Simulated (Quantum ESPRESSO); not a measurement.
# Monolayer H-MoTe2: surface electronic structure, part 3 of 10

Wanted: the bands by layer, the work function or ionisation potential, and valence spectra of monolayer H-MoTe2.

Measurements to set the runs against:
- Band energy, valence band maximum at K minus valence band top at Gamma: 0.615 eV (ARPES (He I, 21.2 eV); pristine exfoliated monolayer, measured at 30-40 K). “Direct Measurement of the Electronic Structure and band gap nature of atomic-layer-thick 2H-MoTe2”, 2020, arxiv:2001.05894.
- Spin–orbit splitting, valence band spin splitting at K: 212 meV (ARPES, Gaussian fit of EDC; pristine exfoliated monolayer, measured at 30-40 K). “Direct Measurement of the Electronic Structure and band gap nature of atomic-layer-thick 2H-MoTe2”, 2020, arxiv:2001.05894.

Quantum ESPRESSO 7.5; DFT, PBE, plane waves, ultrasoft GBRV pseudopotentials, scalar-relativistic (the session's first sound run).

So far, gap on the k-mesh (eV): step 2 (the crystal that the slab is cut from: self-consistent run) 0.704.

## Step 4: Projected DOS and spectra

projwfc.x splits the states by atom and shell, which the spectra need, since each shell has its own cross section.

projwfc.in

```
&projwfc
  prefix = 'pes'
  outdir = './tmp'
  filpdos = 'pes'
  ngauss = 0
  degauss = 0.00735
  DeltaE = 0.05
  Emin = -19.54
  Emax = 22.46
/
```

Started as:

```console
$ OMP_NUM_THREADS=1 mpirun -n 8 projwfc.x -nk 8 -in projwfc.in > projwfc.out
```

The log of the run:

```text
[banner, memory and clock lines left out]
Program PROJWFC v.7.5 starts

          URL

     ./tmp/pes.save/

     IMPORTANT: XC functional enforced from input :
     Exchange-correlation= PBE
                           (   1   4   3   4   0   0   0)
     Any further DFT definition will be discarded
     Please, verify this is what you really want

     G-vector sticks info

     Gaussian broadening (read from input): ngauss,degauss=   0    0.007350

     Calling projwave ....

  Problem Sizes
  natomwfc =           42
  nbnd     =           38
  nkstot   =           57
  npwx     =         4361
  nkb      =           88

     Atomic states used for projection
     (read from pseudopotential files):

     state #   1: atom   1 (Te ), wfc  1 (l=0 m= 1)
     state #   2: atom   1 (Te ), wfc  2 (l=1 m= 1)
     state #   3: atom   1 (Te ), wfc  2 (l=1 m= 2)
     state #   4: atom   1 (Te ), wfc  2 (l=1 m= 3)
     state #   5: atom   2 (Te ), wfc  1 (l=0 m= 1)
     state #   6: atom   2 (Te ), wfc  2 (l=1 m= 1)
     state #   7: atom   2 (Te ), wfc  2 (l=1 m= 2)
     state #   8: atom   2 (Te ), wfc  2 (l=1 m= 3)
     state #   9: atom   3 (Te ), wfc  1 (l=0 m= 1)
     state #  10: atom   3 (Te ), wfc  2 (l=1 m= 1)
     state #  11: atom   3 (Te ), wfc  2 (l=1 m= 2)
     state #  12: atom   3 (Te ), wfc  2 (l=1 m= 3)
     state #  13: atom   4 (Te ), wfc  1 (l=0 m= 1)
     state #  14: atom   4 (Te ), wfc  2 (l=1 m= 1)
     state #  15: atom   4 (Te ), wfc  2 (l=1 m= 2)
     state #  16: atom   4 (Te ), wfc  2 (l=1 m= 3)
     state #  17: atom   5 (Mo ), wfc  1 (l=0 m= 1)
     state #  18: atom   5 (Mo ), wfc  2 (l=1 m= 1)
     state #  19: atom   5 (Mo ), wfc  2 (l=1 m= 2)
     state #  20: atom   5 (Mo ), wfc  2 (l=1 m= 3)
     state #  21: atom   5 (Mo ), wfc  3 (l=2 m= 1)
     state #  22: atom   5 (Mo ), wfc  3 (l=2 m= 2)
     state #  23: atom   5 (Mo ), wfc  3 (l=2 m= 3)
     state #  24: atom   5 (Mo ), wfc  3 (l=2 m= 4)
     state #  25: atom   5 (Mo ), wfc  3 (l=2 m= 5)
     state #  26: atom   5 (Mo ), wfc  4 (l=0 m= 1)
     state #  27: atom   5 (Mo ), wfc  5 (l=1 m= 1)
     state #  28: atom   5 (Mo ), wfc  5 (l=1 m= 2)
     state #  29: atom   5 (Mo ), wfc  5 (l=1 m= 3)
     state #  30: atom   6 (Mo ), wfc  1 (l=0 m= 1)
     state #  31: atom   6 (Mo ), wfc  2 (l=1 m= 1)
     state #  32: atom   6 (Mo ), wfc  2 (l=1 m= 2)
     state #  33: atom   6 (Mo ), wfc  2 (l=1 m= 3)
     state #  34: atom   6 (Mo ), wfc  3 (l=2 m= 1)
     state #  35: atom   6 (Mo ), wfc  3 (l=2 m= 2)
     state #  36: atom   6 (Mo ), wfc  3 (l=2 m= 3)
     state #  37: atom   6 (Mo ), wfc  3 (l=2 m= 4)
     state #  38: atom   6 (Mo ), wfc  3 (l=2 m= 5)
     state #  39: atom   6 (Mo ), wfc  4 (l=0 m= 1)
     state #  40: atom   6 (Mo ), wfc  5 (l=1 m= 1)
     state #  41: atom   6 (Mo ), wfc  5 (l=1 m= 2)
     state #  42: atom   6 (Mo ), wfc  5 (l=1 m= 3)

 k =   0.0000000000  0.0000000000  0.0000000000
==== e(   1) =   -50.77272 eV ====
     psi = 0.487*[#  17]+0.487*[#  30]+0.004*[#   2]+0.004*[#   6]+0.004*[#  10]
          +0.004*[#  14]+0.003*[#  26]+0.003*[#  39]
    |psi|^2 = 1.000
==== e(   2) =   -50.77271 eV ====
     psi = 0.485*[#  17]+0.485*[#  30]+0.006*[#   2]+0.006*[#   6]+0.006*[#  10]
          +0.006*[#  14]+0.002*[#  26]+0.002*[#  39]
    |psi|^2 = 1.000
==== e(   3) =   -24.93533 eV ====
     psi = 0.492*[#  18]+0.492*[#  31]+0.002*[#  27]+0.002*[#  40]+0.001*[#   2]
          +0.001*[#   6]+0.001*[#  10]+0.001*[#  14]+0.001*[#   1]+0.001*[#   5]
          +0.001*[#   9]+0.001*[#  13]
    |psi|^2 = 1.000
==== e(   4) =   -24.93531 eV ====
     psi = 0.492*[#  18]+0.492*[#  31]+0.002*[#  27]+0.002*[#  40]+0.002*[#   2]
          +0.002*[#   6]+0.002*[#  10]+0.002*[#  14]+0.001*[#   1]+0.001*[#   5]
          +0.001*[#   9]+0.001*[#  13]
    |psi|^2 = 1.000
==== e(   5) =   -24.80764 eV ====
     psi = 0.247*[#  19]+0.247*[#  20]+0.247*[#  32]+0.247*[#  33]+0.002*[#  28]
          +0.002*[#  29]+0.002*[#  41]+0.002*[#  42]
    |psi|^2 = 1.000
==== e(   6) =   -24.80764 eV ====
     psi = 0.247*[#  19]+0.247*[#  20]+0.247*[#  32]+0.247*[#  33]+0.002*[#  28]
          +0.002*[#  29]+0.002*[#  41]+0.002*[#  42]
    |psi|^2 = 1.000
==== e(   7) =   -24.80763 eV ====
     psi = 0.247*[#  19]+0.247*[#  20]+0.247*[#  32]+0.247*[#  33]+0.002*[#  28]
          +0.002*[#  29]+0.002*[#  41]+0.002*[#  42]
    |psi|^2 = 1.000
==== e(   8) =   -24.80763 eV ====
     psi = 0.247*[#  19]+0.247*[#  20]+0.247*[#  32]+0.247*[#  33]+0.002*[#  28]
          +0.002*[#  29]+0.002*[#  41]+0.002*[#  42]
    |psi|^2 = 1.000
==== e(   9) =    -2.98354 eV ====
     psi = 0.183*[#  26]+0.183*[#  39]+0.155*[#   1]+0.155*[#   5]+0.155*[#   9]
          +0.155*[#  13]+0.004*[#  17]+0.004*[#  30]+0.002*[#  21]+0.002*[#  34]

    |psi|^2 = 1.000
==== e(  10) =    -2.66300 eV ====
     psi = 0.178*[#  26]+0.178*[#  39]+0.151*[#   1]+0.151*[#   5]+0.151*[#   9]
          +0.151*[#  13]+0.006*[#   2]+0.006*[#   6]+0.006*[#  10]+0.006*[#  14]
          +0.005*[#  17]+0.005*[#  30]+0.002*[#  21]+0.002*[#  34]
    |psi|^2 = 0.999
==== e(  11) =    -2.12822 eV ====
     psi = 0.236*[#  27]+0.236*[#  40]+0.128*[#   1]+0.128*[#   5]+0.128*[#   9]
          +0.128*[#  13]+0.004*[#  18]+0.004*[#  31]+0.001*[#   2]+0.001*[#   6]
          +0.001*[#  10]+0.001*[#  14]
    |psi|^2 = 0.999
==== e(  12) =    -1.62738 eV ====
     psi = 0.225*[#  27]+0.225*[#  40]+0.135*[#   1]+0.135*[#   5]+0.135*[#   9]
          +0.135*[#  13]+0.005*[#  18]+0.005*[#  31]
    |psi|^2 = 1.000
==== e(  13) =     4.16840 eV ====
     psi = 0.184*[#   2]+0.184*[#   6]+0.184*[#  10]+0.184*[#  14]+0.061*[#  21]
          +0.061*[#  34]+0.040*[#  26]+0.040*[#  39]+0.010*[#   1]+0.010*[#   5]
          +0.010*[#   9]+0.010*[#  13]+0.009*[#  17]+0.009*[#  30]
    |psi|^2 = 0.994
==== e(  14) =     5.45572 eV ====
     psi = 0.148*[#  21]+0.148*[#  34]+0.122*[#   2]+0.122*[#   6]+0.122*[#  10]
          +0.122*[#  14]+0.038*[#  26]+0.038*[#  39]+0.027*[#   1]+0.027*[#   5]
          +0.027*[#   9]+0.027*[#  13]+0.007*[#  17]+0.007*[#  30]
    |psi|^2 = 0.984
==== e(  15) =     6.95297 eV ====
     psi = 0.245*[#   2]+0.245*[#   6]+0.245*[#  10]+0.245*[#  14]+0.004*[#  18]
          +0.004*[#  31]+0.003*[#   1]+0.003*[#   5]+0.003*[#   9]+0.003*[#  13]

    |psi|^2 = 0.998
==== e(  16) =     8.25284 eV ====
     psi = 0.191*[#  24]+0.191*[#  25]+0.191*[#  37]+0.191*[#  38]+0.028*[#   3]
          +0.028*[#   4]+0.028*[#   7]+0.028*[#   8]+0.028*[#  11]+0.028*[#  12]
          +0.028*[#  15]+0.028*[#  16]
    |psi|^2 = 0.992
[...]
+0.028*[#   4]+0.028*[#   7]+0.028*[#   8]+0.028*[#  11]+0.028*[#  12]
          +0.028*[#  15]+0.028*[#  16]
[...]
+0.027*[#  15]+0.027*[#  16]
[...]
+0.003*[#   9]+0.003*[#  13]
[...]
+0.006*[#  26]+0.006*[#  39]+0.001*[#  17]+0.001*[#  30]
[...]
+0.056*[#  35]+0.056*[#  36]
[...]
+0.056*[#  35]+0.056*[#  36]
[...]
+0.051*[#  35]+0.051*[#  36]
[...]
+0.051*[#  35]+0.051*[#  36]
[...]
+0.007*[#  42]
[...]
+0.007*[#  42]
[...]
+0.008*[#  42]
[...]
+0.008*[#  42]
[...]
+0.002*[#   5]+0.002*[#   9]+0.002*[#  13]
[...]
k =   0.0000000000  0.0000000000  0.0629436938
[...]
+0.005*[#  14]+0.002*[#  26]+0.002*[#  39]
[...]
+0.006*[#  14]+0.002*[#  26]+0.002*[#  39]
[...]
+0.002*[#  29]+0.002*[#  41]+0.002*[#  42]
[...]
+0.002*[#  29]+0.002*[#  41]+0.002*[#  42]
[...]
+0.002*[#  29]+0.002*[#  41]+0.002*[#  42]
[...]
+0.002*[#  29]+0.002*[#  41]+0.002*[#  42]
[...]
+0.002*[#  34]
[...]
+0.002*[#   2]+0.002*[#   6]+0.002*[#  10]+0.002*[#  14]
[...]
+0.012*[#   9]+0.012*[#  13]+0.008*[#  17]+0.008*[#  30]
[...]
+0.023*[#   9]+0.023*[#  13]+0.007*[#  17]+0.007*[#  30]
[...]
+0.003*[#  26]+0.003*[#  39]+0.003*[#  18]+0.003*[#  31]
[...]
+0.003*[#  27]+0.003*[#  40]+0.002*[#  18]+0.002*[#  31]
[...]
+0.005*[#  26]+0.005*[#  39]+0.001*[#  17]+0.001*[#  30]
[...]
+0.001*[#  38]
[...]
+0.001*[#  38]
[...]
+0.001*[#   2]+0.001*[#   6]+0.001*[#  10]+0.001*[#  14]
[...]
k =   0.0000000000  0.0000000000 -0.1258873876
[...]
+0.005*[#  14]+0.002*[#  26]+0.002*[#  39]
[...]
+0.002*[#  34]
[...]
+0.002*[#  34]
[...]
+0.001*[#   2]+0.001*[#   6]+0.001*[#  10]+0.001*[#  14]
[...]
+0.001*[#   2]+0.001*[#   6]+0.001*[#  10]+0.001*[#  14]
[...]
+0.017*[#   9]+0.017*[#  13]+0.008*[#  17]+0.008*[#  30]
[...]
+0.017*[#   9]+0.017*[#  13]+0.008*[#  17]+0.008*[#  30]
[...]
+0.003*[#   9]+0.003*[#  13]+0.002*[#  18]+0.002*[#  31]
[...]
+0.001*[#  30]
[...]
+0.001*[#  30]
[...]
+0.005*[#  38]
[...]
+0.005*[#  38]
[...]
+0.005*[#  38]
[...]
+0.005*[#  38]
[...]
k =   0.0000000000  0.0962250449  0.0000000000
[...]
+0.001*[#  36]
[...]
k =   0.0000000000  0.0962250449  0.0629436938
[...]
k =   0.0000000000  0.0962250449 -0.1258873876
[...]
k =   0.0000000000  0.1924500897  0.0000000000
[...]
+0.009*[#  42]
[...]
k =   0.0000000000  0.1924500897  0.0629436938
[...]
+0.002*[#  39]
[...]
+0.002*[#  39]
[...]
+0.003*[#  11]+0.003*[#  12]+0.003*[#  15]+0.003*[#  16]
[...]
+0.002*[#  35]+0.002*[#  36]+0.001*[#  17]+0.001*[#  30]
[...]
+0.003*[#  35]+0.003*[#  36]+0.001*[#  17]+0.001*[#  30]
[...]
+0.011*[#  38]
[...]
+0.002*[#  31]
[...]
+0.048*[#  14]+0.038*[#  24]+0.038*[#  25]+0.038*[#  37]+0.03
[... cut ...]
  34]+0.044*[#  24]+0.044*[#  25]+0.044*[#  37]
[...]
+0.002*[#  29]+0.002*[#  41]+0.002*[#  42]
[...]
+0.002*[#  42]
[...]
+0.002*[#  42]
[...]
k =   0.2500000000  0.5292377467  0.0000000000
[...]
+0.001*[#  42]
[...]
+0.002*[#   6]+0.002*[#  10]+0.002*[#  14]
[...]
+0.002*[#   6]+0.002*[#  10]+0.002*[#  14]
[...]
psi = 0.247*[#  19]+0.247*[#  20]+0.247*[#  32]+0.247*[#  33]
[...]
psi = 0.247*[#  19]+0.247*[#  20]+0.247*[#  32]+0.247*[#  33]
[...]
+0.002*[#  32]+0.002*[#  33]
[...]
+0.001*[#  12]+0.001*[#  15]+0.001*[#  16]
[...]
+0.002*[#   5]+0.002*[#   9]+0.002*[#  13]
[...]
+0.001*[#   9]+0.001*[#  13]
[...]
+0.001*[#  33]+0.001*[#  39]
[...]
+0.001*[#  20]+0.001*[#  32]+0.001*[#  33]
[...]
+0.002*[#  32]+0.002*[#  33]
[...]
+0.002*[#  32]+0.002*[#  33]
[...]
+0.014*[#   9]+0.014*[#  13]+0.001*[#  18]+0.001*[#  31]
[...]
+0.002*[#   2]+0.002*[#   6]+0.002*[#  10]+0.002*[#  14]
[...]
+0.001*[#   2]+0.001*[#   6]+0.001*[#  10]+0.001*[#  14]
[...]
+0.001*[#  28]+0.001*[#  29]+0.001*[#  41]+0.001*[#  42]
[...]
|psi|^2 = 0.992
==== e(  29) =    11.34390 eV ====
     psi = 0.137*[#  22]+0.137*[#  23]+0.137*[#  35]+0.137*[#  36]+0.043*[#   3]
[...]
+0.043*[#  15]+0.043*[#  16]
    |psi|^2 = 0.892
==== e(  30) =    12.01913 eV ====
     psi = 0.170*[#  24]+0.170*[#  25]+0.170*[#  37]+0.170*[#  38]+0.041*[#   2]
[...]
+0.002*[#  12]+0.002*[#  15]+0.002*[#  16]
    |psi|^2 = 0.963
==== e(  31) =    12.31264 eV ====
     psi = 0.166*[#  24]+0.166*[#  25]+0.166*[#  37]+0.166*[#  38]+0.059*[#   2]
[...]
+0.001*[#   5]+0.001*[#   9]+0.001*[#  13]
    |psi|^2 = 0.975
==== e(  32) =    12.34966 eV ====
     psi = 0.137*[#  22]+0.137*[#  23]+0.137*[#  35]+0.137*[#  36]+0.050*[#   3]
[...]
+0.050*[#  15]+0.050*[#  16]+0.002*[#  27]+0.002*[#  40]
    |psi|^2 = 0.954
==== e(  33) =    13.47880 eV ====
     psi = 0.128*[#  22]+0.128*[#  23]+0.128*[#  35]+0.128*[#  36]+0.085*[#   2]
[...]
+0.002*[#  15]+0.002*[#  16]
    |psi|^2 = 0.945
==== e(  34) =    14.30320 eV ====
     psi = 0.118*[#  22]+0.118*[#  23]+0.118*[#  35]+0.118*[#  36]+0.107*[#   2]
[...]
+0.002*[#  27]+0.002*[#  40]
    |psi|^2 = 0.990
==== e(  35) =    14.50804 eV ====
     psi = 0.086*[#  26]+0.086*[#  39]+0.062*[#  28]+0.062*[#  29]+0.062*[#  41]
[...]
+0.011*[#   3]+0.011*[#   4]+0.011*[#   7]+0.011*[#   8]+0.011*[#  11]
          +0.011*[#  12]+0.011*[#  15]+0.011*[#  16]+0.006*[#   2]+0.006*[#   6]
          +0.006*[#  10]+0.006*[#  14]+0.002*[#   1]+0.002*[#   5]+0.002*[#   9]
          +0.002*[#  13]+0.002*[#  21]+0.002*[#  34]+0.001*[#  17]+0.001*[#  30]

    |psi|^2 = 0.651
==== e(  36) =    14.94235 eV ====
     psi = 0.115*[#  26]+0.115*[#  39]+0.066*[#  28]+0.066*[#  29]+0.066*[#  41]
          +0.066*[#  42]+0.017*[#  24]+0.017*[#  25]+0.017*[#  37]+0.017*[#  38]
          +0.013*[#   3]+0.013*[#   4]+0.013*[#   7]+0.013*[#   8]+0.013*[#  11]
          +0.013*[#  12]+0.013*[#  15]+0.013*[#  16]+0.006*[#   2]+0.006*[#   6]
          +0.006*[#  10]+0.006*[#  14]+0.005*[#   1]+0.005*[#   5]+0.005*[#   9]
          +0.005*[#  13]+0
```

The job ended after 1.7 s (8 MPI ranks of Arm Neoverse V1, shared host; 13 s of CPU time).

This step gave:

```
zero of energy                                 : valence-band maximum
gap from the DOS mesh                          : 0.704 eV
share of occupied states in no projected shell : 0.0067 of the occupied states in the window
```

The DOS has structure finer than the step of the table below, so its rows give means over 1 eV, whole bins alone (the curve runs from -14.8 to 5.10 eV). Peaks (eV: height): total -4.9: 7.68, -1.5: 10.8, -0.6: 7.30, 1.5: 9.93; Te 5p -4.9: 5.3, -3.6: 3.70, -1.8: 4.26, -1.5: 5.2; Mo 4d -1.5: 4.61, -1.1: 3.49, -0.6: 3.83, 1.5: 7.08; Te 5s -10.7: 5.1; Mo 5p -11.4: 1.04, -11.0: 1.23, -4.9: 0.409, -1.5: 0.551.

Table of DOS by E, zero at the valence-band maximum; means over each step; values in states/eV/cell:

| E (eV) | total | Te 5p | Mo 4d | Te 5s | Mo 5p | Mo 5s |
| --- | --- | --- | --- | --- | --- | --- |
| -14 | 0 | 0 | 0 | 0 | 0 | 0 |
| -13 | 0.498 | 0.0133 | 0.00352 | 0.289 | 0.0618 | 0.131 |
| -12 | 2.03 | 0.0660 | 0.0406 | 1.17 | 0.575 | 0.171 |
| -11 | 5.01 | 0.106 | 0.364 | 3.59 | 0.856 | 0.0932 |
| -10 | 0.463 | 0.00345 | 0.0604 | 0.387 | 0.0114 | 1.7e-4 |
| -9 | 0 | 0 | 0 | 0 | 0 | 0 |
| -8 | 0 | 0 | 0 | 0 | 0 | 0 |
| -7 | 0 | 0 | 0 | 0 | 0 | 0 |
| -6 | 0.597 | 0.417 | 0.0693 | 0.0105 | 0.0350 | 0.0617 |
| -5 | 4.60 | 3.12 | 0.918 | 0.0949 | 0.237 | 0.207 |
| -4 | 3.88 | 2.40 | 0.918 | 0.208 | 0.211 | 0.121 |
| -3 | 5.30 | 2.89 | 1.80 | 0.230 | 0.248 | 0.0962 |
| -2 | 6.22 | 3.16 | 2.58 | 0.166 | 0.218 | 0.0441 |
| -1 | 5.88 | 2.48 | 2.98 | 0.0981 | 0.225 | 0.0340 |
| 0 | 1.51 | 0.587 | 0.820 | 0.0281 | 0.0412 | 0.0189 |
| 1 | 3.91 | 0.884 | 2.77 | 0.0646 | 0.0331 | 0.0527 |
| 2 | 6.32 | 2.25 | 3.55 | 0.137 | 0.0964 | 0.0646 |
| 3 | 4.30 | 2.23 | 1.65 | 0.125 | 0.0727 | 0.0311 |
| 4 | 2.21 | 0.804 | 0.657 | 0.0673 | 0.0971 | 0.345 |

The spectra weight each projected shell by its atomic cross section (Dirac–Hartree–Slater) and angular factor, for unpolarised light with the analyser at 54.7° from the beam. Broadening, on top of any smearing of the DOS itself: a Gaussian of 0.45 eV and a Lorentzian of 0.05 eV plus 0.05 times the binding energy (full widths). Curves are cut 10 eV under the photon energy, above any shell that the free atom's threshold puts out of reach, or at the lower edge of the window: 11.2 eV at 21.2 eV, 14.8 eV at 100 eV, 14.8 eV at 1486.7 eV and 14.8 eV at 9251.7 eV. Dipole terms alone, which is rough above 3 keV; no background, satellites or final-state effects.

How the area divides among the shells (%):

| shell | 21.2 eV | 100 eV | 1486.7 eV | 9251.7 eV |
| --- | --- | --- | --- | --- |
| Te 5s | 0.2 | 32.2 | 21.8 | 47.3 |
| Te 5p | 28.3 | 37.7 | 39.6 | 45.6 |
| Mo 5s | 0.0 | 1.7 | 0.9 | 1.7 |
| Mo 4d | 71.2 | 27.4 | 36.8 | 4.7 |

(Continued in part 4 of 10.)

[Logs are printed without paths, hosts, clocks, repeated set-up lines and the standing remarks that a program may print on its own settings, such as how far it seeks lower states.]

[Hosts, paths, dates, database ids (printed as entryN), source tags and the programs' standing remarks are cut or masked in the printed files.]

[Maps of the electrostatic potential energy from the unnamed code leave out the sawtooth potential of an applied field or a dipole correction, so their vacuum need not be flat; work functions include it.]
